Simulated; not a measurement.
## Tuning the hybrid under G0W0: GaS (P6_3/mmc)

Wanted: the sensitivity of G0W0 for GaS (P6_3/mmc) to the exact-exchange fraction.

Method: G0W0 on a series of starts, plane waves, PAW.

**Experimental background.**

- Gap 3.05 eV: direct gap; 77 K; bulk crystal (earlier work) (quoted in “Vapor-liquid-solid growth of highly-mismatched semiconductor nanowires with high-fidelity van der Waals layer stacking”, 2022, arxiv:2211.03366).

- Gap 2.58 eV: gap from photoconductivity onset (indirect); photoconductivity spectroscopy; 300 K; bulk crystal (layered crystal grown by chemical vapour transport with I2) (“Photoelectric Properties of GaS1−xSex (0 ≤ x ≤ 1) Layered Crystals”, 2024, pmc:11054839).

- Gap 2.52 eV: optical gap from photocurrent edge; photoconductivity spectroscopy; bulk crystal (thick flake, 300-350 nm, on Au electrodes) (“Growth and Liquid-Phase Exfoliation of GaSe1−xSx Crystals”, 2022, pmc:9605154).

Most raw output is cut from this account.

In doubt: masses and optical values from hybrid runs of this build are listed as unsure, which bears on the screening that GW takes from such a start.

**1. Starting point**

The structure is hexagonal, space group P6_3/mmc (No. 194). The conventional cell has a = 3.585 Å, b = 3.585 Å, c = 15.500 Å, α = 90.00°, β = 90.00°, γ = 120.00°. Nearest to Ga lie 3 S at 2.34 Å and 1 Ga at 2.48 Å. Nearest to S lie 3 Ga at 2.34 Å. Farther neighbours and most contacts between anions are not listed.

As a file:

```cif
data_structure
_symmetry_space_group_name_H-M 'P 1'
_symmetry_Int_Tables_number 1
_cell_length_a 3.5850
_cell_length_b 3.5850
_cell_length_c 15.5000
_cell_angle_alpha 90.000
_cell_angle_beta 90.000
_cell_angle_gamma 120.000
_cell_volume 172.52
loop_
_atom_site_label
_atom_site_type_symbol
_atom_site_fract_x
_atom_site_fract_y
_atom_site_fract_z
_atom_site_occupancy
Ga1 Ga 0.33333 0.66667 0.17000 1
Ga2 Ga 0.66667 0.33333 0.67000 1
Ga3 Ga 0.33333 0.66667 0.33000 1
Ga4 Ga 0.66667 0.33333 0.83000 1
S5 S 0.33333 0.66667 0.60000 1
S6 S 0.66667 0.33333 0.10000 1
S7 S 0.33333 0.66667 0.90000 1
S8 S 0.66667 0.33333 0.40000 1
```

The cell and positions come from the Crystallography Open Database and are kept as given unless a step says otherwise. The default PAW set here is soft_2. Its files were made with PBE.

**2. Start PBE**

G0W0 replaces the xc potential by the self-energy, built once from these orbitals. Only a window of levels is corrected, while the sums run over the empty bands that the input names.

This step: G0W0 on PBE, plane waves, PAW.

input.yaml

```yaml
crystal:
  lattice:
    - [3.585, 0.0, 0.0]
    - [-1.7925, 3.1047010726, 0.0]
    - [0.0, 0.0, 15.5]
  atoms:
    - { symbol: Ga, position: [0.3333333333, 0.6666666667, 0.17] }
    - { symbol: Ga, position: [0.6666666667, 0.3333333333, 0.67] }
    - { symbol: Ga, position: [0.3333333333, 0.6666666667, 0.33] }
    - { symbol: Ga, position: [0.6666666667, 0.3333333333, 0.83] }
    - { symbol: S, position: [0.3333333333, 0.6666666667, 0.6] }
    - { symbol: S, position: [0.6666666667, 0.3333333333, 0.1] }
    - { symbol: S, position: [0.3333333333, 0.6666666667, 0.9] }
    - { symbol: S, position: [0.6666666667, 0.3333333333, 0.4] }
kpoints:
  mp_grid: { grid: [6, 6, 2] }
hamiltonian:
  xc: pbe
scf:
  occupations: { method: fixed }
gw:
  n_empty_bands: 719
  ecut_chi: 150.0
  qp_bands: [v2, c2]
  qp_kpoints: band_edges
  screening: { model: contour_deformation }
```

On the command line:

```bash
> dft run input.yaml --threads 3 --pin off --max-ram 92160MiB --backend cuda --events-out ev --progress --plain --runs-dir out --devices 1 --max-vram 13GiB  # rebuilt from the run's record
```

Run time: 2 min. Hardware: 1 × NVIDIA H100 80GB HBM3 (shared by 6 runs) with 3 threads of AMD EPYC 7R13 (Zen 3), shared host; peak memory 2.9 GiB.

Numbers from this step:

```yaml
bands_summed: 757
rpa_eps_infinity_on_this_mesh_eigenvalues: 5.328, 6.815, 6.815
plane_waves_in_the_screening_matrix: 739
q_points_in_the_mesh: 72
g0w0_gap_on_the_mesh: 2.415 eV
k_of_the_valence_top: 0, 0, 0
k_of_the_conduction_bottom: 0, -0.5, 0
starting_gap_on_the_mesh: 1.576 eV
z_at_the_valence_top: 0.7644
z_at_the_conduction_bottom: 0.7942
least_direct_g0w0_gap_on_the_computed_points: 2.720 eV
```

The gap on the mesh goes from 1.58 eV to 2.41 eV, a correction of +0.84 eV. Between the two edge states, bare exchange in place of the xc potential would open the gap by 5.72 eV, and correlation takes back 4.89 eV.

**3. Start PBE with 5 % exact exchange**

The share of exact exchange in the start is moved, to follow start and result together. These starts are built on PBE, whatever the semilocal base run was.

This step: G0W0 on PBE (exact-exchange fraction 0.05), plane waves, PAW.

Changes to input.yaml since step 2:

```diff
@@ -17,3 +17,3 @@
 hamiltonian:
-  xc: pbe
+  xc: { exchange: pbe, correlation: pbe, exx: { coeff: 0.05 } }
 scf:
```

It took 3 min on 1 × NVIDIA H100 80GB HBM3 (shared by 6 runs) with 3 threads; peak memory 3.3 GiB; 4 min of CPU time.

This step gave:

```
bands summed                                 : 757
RPA ε∞ on this mesh (eigenvalues)            : 4.969, 6.337, 6.337
plane waves in the screening matrix          : 739
q-points in the mesh                         : 72
G0W0 gap on the mesh                         : 2.523 eV
k of the valence top                         : 0, 0, 0
k of the conduction bottom                   : 0, -0.5, 0
starting gap on the mesh                     : 1.845 eV
Z at the valence top                         : 0.7740
Z at the conduction bottom                   : 0.8024
least direct G0W0 gap on the computed points : 2.857 eV
```

Against the run with 6×6×2 mesh, 719 empty bands, screening to 150 eV on PBE, the gap moves by +0.11 eV, while the start moved by +0.27 eV.

**4. Start PBE with 30 % exact exchange**

This step: G0W0 on PBE (exact-exchange fraction 0.3), plane waves, PAW.

Changes to input.yaml since step 3:

```diff
@@ -17,3 +17,3 @@
 hamiltonian:
-  xc: { exchange: pbe, correlation: pbe, exx: { coeff: 0.05 } }
+  xc: { exchange: pbe, correlation: pbe, exx: { coeff: 0.3 } }
 scf:
```

Wall time 2.9 min (1 × NVIDIA H100 80GB HBM3 (shared by 6 runs) with 3 threads); peak memory 3.4 GiB; 4.2 min of CPU time.

This step gave:

| Quantity | Value |
| --- | --- |
| bands summed | 757 |
| RPA ε∞ on this mesh (eigenvalues) | 3.876, 4.732, 4.732 |
| plane waves in the screening matrix | 739 |
| G0W0 gap on the mesh | 3.023 eV |
| k of the valence top | 0, 0, 0 |
| k of the conduction bottom | 0, -0.5, 0 |
| starting gap on the mesh | 3.250 eV |
| least direct G0W0 gap on the computed points | 3.495 eV |

Against the run with 6×6×2 mesh, 719 empty bands, screening to 150 eV on PBE with 5 % exact exchange, the gap moves by +0.50 eV, while the start moved by +1.41 eV.

**5. Start PBE with 40 % exact exchange**

This step: G0W0 on PBE (exact-exchange fraction 0.4), plane waves, PAW.

Changes to input.yaml since step 4:

```diff
@@ -17,3 +17,3 @@
 hamiltonian:
-  xc: { exchange: pbe, correlation: pbe, exx: { coeff: 0.3 } }
+  xc: { exchange: pbe, correlation: pbe, exx: { coeff: 0.4 } }
 scf:
```

Run time: 3.5 min. Hardware: 1 × NVIDIA H100 80GB HBM3 (shared by 6 runs) with 3 threads; peak memory 3.4 GiB.

This step gave:

```
bands summed                                 : 757
RPA ε∞ on this mesh (eigenvalues)            : 3.596, 4.314, 4.314
plane waves in the screening matrix          : 739
G0W0 gap on the mesh                         : 3.205 eV
k of the valence top                         : 0, 0, 0
k of the conduction bottom                   : 0, -0.5, 0
starting gap on the mesh                     : 3.836 eV
least direct G0W0 gap on the computed points : 3.733 eV
```

Against the run with 6×6×2 mesh, 719 empty bands, screening to 150 eV on PBE with 30 % exact exchange, the gap moves by +0.18 eV, while the start moved by +0.59 eV.

**6. Start PBE with 60 % exact exchange**

This step: G0W0 on PBE (exact-exchange fraction 0.6), plane waves, PAW.

Changes to input.yaml since step 5:

```diff
@@ -17,3 +17,3 @@
 hamiltonian:
-  xc: { exchange: pbe, correlation: pbe, exx: { coeff: 0.4 } }
+  xc: { exchange: pbe, correlation: pbe, exx: { coeff: 0.6 } }
 scf:
```

Elapsed: 2.8 min, on 1 × NVIDIA H100 80GB HBM3 (shared by 6 runs) with 3 threads; peak memory 3.4 GiB; 3.9 min of CPU time.

Numbers from this step:

```
bands summed                                 : 757
RPA ε∞ on this mesh (eigenvalues)            : 3.167, 3.690, 3.690
plane waves in the screening matrix          : 739
G0W0 gap on the mesh                         : 3.546 eV
k of the valence top                         : 0, 0, 0
k of the conduction bottom                   : 0, -0.5, 0
starting gap on the mesh                     : 5.038 eV
least direct G0W0 gap on the computed points : 4.186 eV
```

Against the run with 6×6×2 mesh, 719 empty bands, screening to 150 eV on PBE with 40 % exact exchange, the gap moves by +0.34 eV, while the start moved by +1.20 eV.

**7. Start PBE with 75 % exact exchange**

This step: G0W0 on PBE (exact-exchange fraction 0.75), plane waves, PAW.

Changes to input.yaml since step 6:

```diff
@@ -17,3 +17,3 @@
 hamiltonian:
-  xc: { exchange: pbe, correlation: pbe, exx: { coeff: 0.6 } }
+  xc: { exchange: pbe, correlation: pbe, exx: { coeff: 0.75 } }
 scf:
```

Wall time 3.5 min (1 × NVIDIA H100 80GB HBM3 (shared by 6 runs) with 3 threads); peak memory 3.4 GiB; 4.7 min of CPU time.

Numbers from this step:

- bands summed: 757
- RPA ε∞ on this mesh (eigenvalues): 2.922, 3.346, 3.346
- plane waves in the screening matrix: 739
- G0W0 gap on the mesh: 3.782 eV
- k of the valence top: 0, 0, 0
- k of the conduction bottom: 0, -0.5, 0
- starting gap on the mesh: 5.964 eV
- least direct G0W0 gap on the computed points: 4.506 eV

Against the run with 6×6×2 mesh, 719 empty bands, screening to 150 eV on PBE with 60 % exact exchange, the gap moves by +0.24 eV, while the start moved by +0.93 eV.

**8. Start Hartree-Fock**

This step: G0W0 on Hartree-Fock, plane waves, PAW.

Changes to input.yaml since step 7:

```diff
@@ -17,3 +17,3 @@
 hamiltonian:
-  xc: { exchange: pbe, correlation: pbe, exx: { coeff: 0.75 } }
+  xc: hf
 scf:
```

Wall time 4.2 min (1 × NVIDIA H100 80GB HBM3 (shared by 6 runs) with 3 threads); peak memory 3.4 GiB.

This step gave:

```yaml
bands_summed: 757
rpa_eps_infinity_on_this_mesh_eigenvalues: 2.597, 2.869, 2.869
plane_waves_in_the_screening_matrix: 739
g0w0_gap_on_the_mesh: 4.103 eV
k_of_the_valence_top: 0, 0, 0
k_of_the_conduction_bottom: 0, -0.5, 0
starting_gap_on_the_mesh: 7.775 eV
least_direct_g0w0_gap_on_the_computed_points: 4.981 eV
```

Against the run with 6×6×2 mesh, 719 empty bands, screening to 150 eV on PBE with 75 % exact exchange, the gap moves by +0.32 eV, while the start moved by +1.81 eV.

**9. The series**

All with 6×6×2 mesh, 719 empty bands, screening to 150 eV. The hybrids mix exact exchange into PBE; the row at zero is PBE, and that at one is Hartree-Fock, without correlation. Times are wall times on 1 × NVIDIA H100 80GB HBM3 (shared by 6 runs) with 3 threads of AMD EPYC 7R13 (Zen 3), shared host, good to a factor of about two.

```csv
exact-exchange fraction,starting gap (eV),G0W0 gap (eV),shift (eV),mean RPA ε∞,time
0,1.58,2.41,+0.84,6.32,2 min
0.05,1.84,2.52,+0.68,5.88,3 min
0.3,3.25,3.02,−0.23,4.45,2.9 min
0.4,3.84,3.21,−0.63,4.07,3.5 min
0.6,5.04,3.55,−1.49,3.52,2.8 min
0.75,5.96,3.78,−2.18,3.21,3.5 min
1,7.77,4.10,−3.67,2.78,4.2 min
```

How the two edges are built up, in eV (the quasiparticle level is the starting level plus Σx plus Σc less Vxc):

| run | edge | start | Σx | Σc | Vxc | Z | QP |
| --- | --- | --- | --- | --- | --- | --- | --- |
| PBE | valence top | 6.35 | -17.55 | 1.30 | -15.52 | 0.76 | 5.63 |
| PBE | conduction bottom | 7.93 | -8.09 | -3.59 | -11.79 | 0.79 | 8.04 |
| Hartree-Fock | valence top | 3.96 | -17.50 | 0.94 | -17.50 | 0.88 | 4.89 |
| Hartree-Fock | conduction bottom | 11.74 | -6.50 | -2.76 | -6.51 | 0.89 | 9.00 |

For a hybrid start, Vxc holds its share of exact exchange.

**10. Summary of results**

| Property | Result |
| --- | --- |
| PBE | start 1.58 eV, G0W0 2.41 eV |
| PBE with 5 % exact exchange | start 1.84 eV, G0W0 2.52 eV |
| PBE with 30 % exact exchange | start 3.25 eV, G0W0 3.02 eV |
| PBE with 40 % exact exchange | start 3.84 eV, G0W0 3.21 eV |
| PBE with 60 % exact exchange | start 5.04 eV, G0W0 3.55 eV |
| PBE with 75 % exact exchange | start 5.96 eV, G0W0 3.78 eV |
| Hartree-Fock | start 7.77 eV, G0W0 4.10 eV |
| known limits | not at the basis limit; no spin-orbit coupling |

From 0 to 1 the starting gap changes by +6.20 eV and the G0W0 gap by +1.69 eV, while the mean ε∞ goes from 6.32 to 2.78. The correction changes sign near 0.24, where start and G0W0 agree at about 2.90 eV; one over ε∞ there is 0.21. Against experiment, by G0W0@PBE: the direct gap of 2.72 eV lies −0.33 eV from the measured 3.05 eV (direct, 77 K, quoted 2022); the gap of 2.41 eV lies −0.17 eV from the measured 2.58 eV (transport, 300 K, 2024); the gap of 2.41 eV lies −0.11 eV from the measured 2.52 eV (optical, 2022). An exciton line or allowed optical edge lies below the quasiparticle gap by the binding energy; a forbidden edge can push the onset above it. The fundamental gap at the top of the series is 4.10 eV. These are gaps on a coarse mesh. The calculation has static nuclei and no excitons; a measured gap holds zero-point and thermal motion, which mostly lowers it. Bands and cutoff are finite, so the gap is not at the basis limit. The miss can reach some tenths of an eV and take either sign; the mesh is an error of its own. The program warns that the mesh is coarse for exact exchange, which bears on the hybrid start's gap. The many-body steps are scalar-relativistic: spin-orbit coupling is not in them.

[Paths, hosts, dates, memory and timing lines, banners, echoed tables and standing remarks are left out of the program output.]

[Logs are printed without paths, hosts, clocks, repeated set-up lines and the standing remarks that a program may print on its own settings, such as how far it seeks lower states.]

[Runs of the session that timed out or met a known fault of the program may be left out.]

[Cells called generated may have been cut or substituted from an entry of the Crystallography Open Database or the Materials Project.]

[Hosts, paths, dates, database ids (printed as entryN), source tags and the programs' standing remarks are cut or masked in the printed files.]
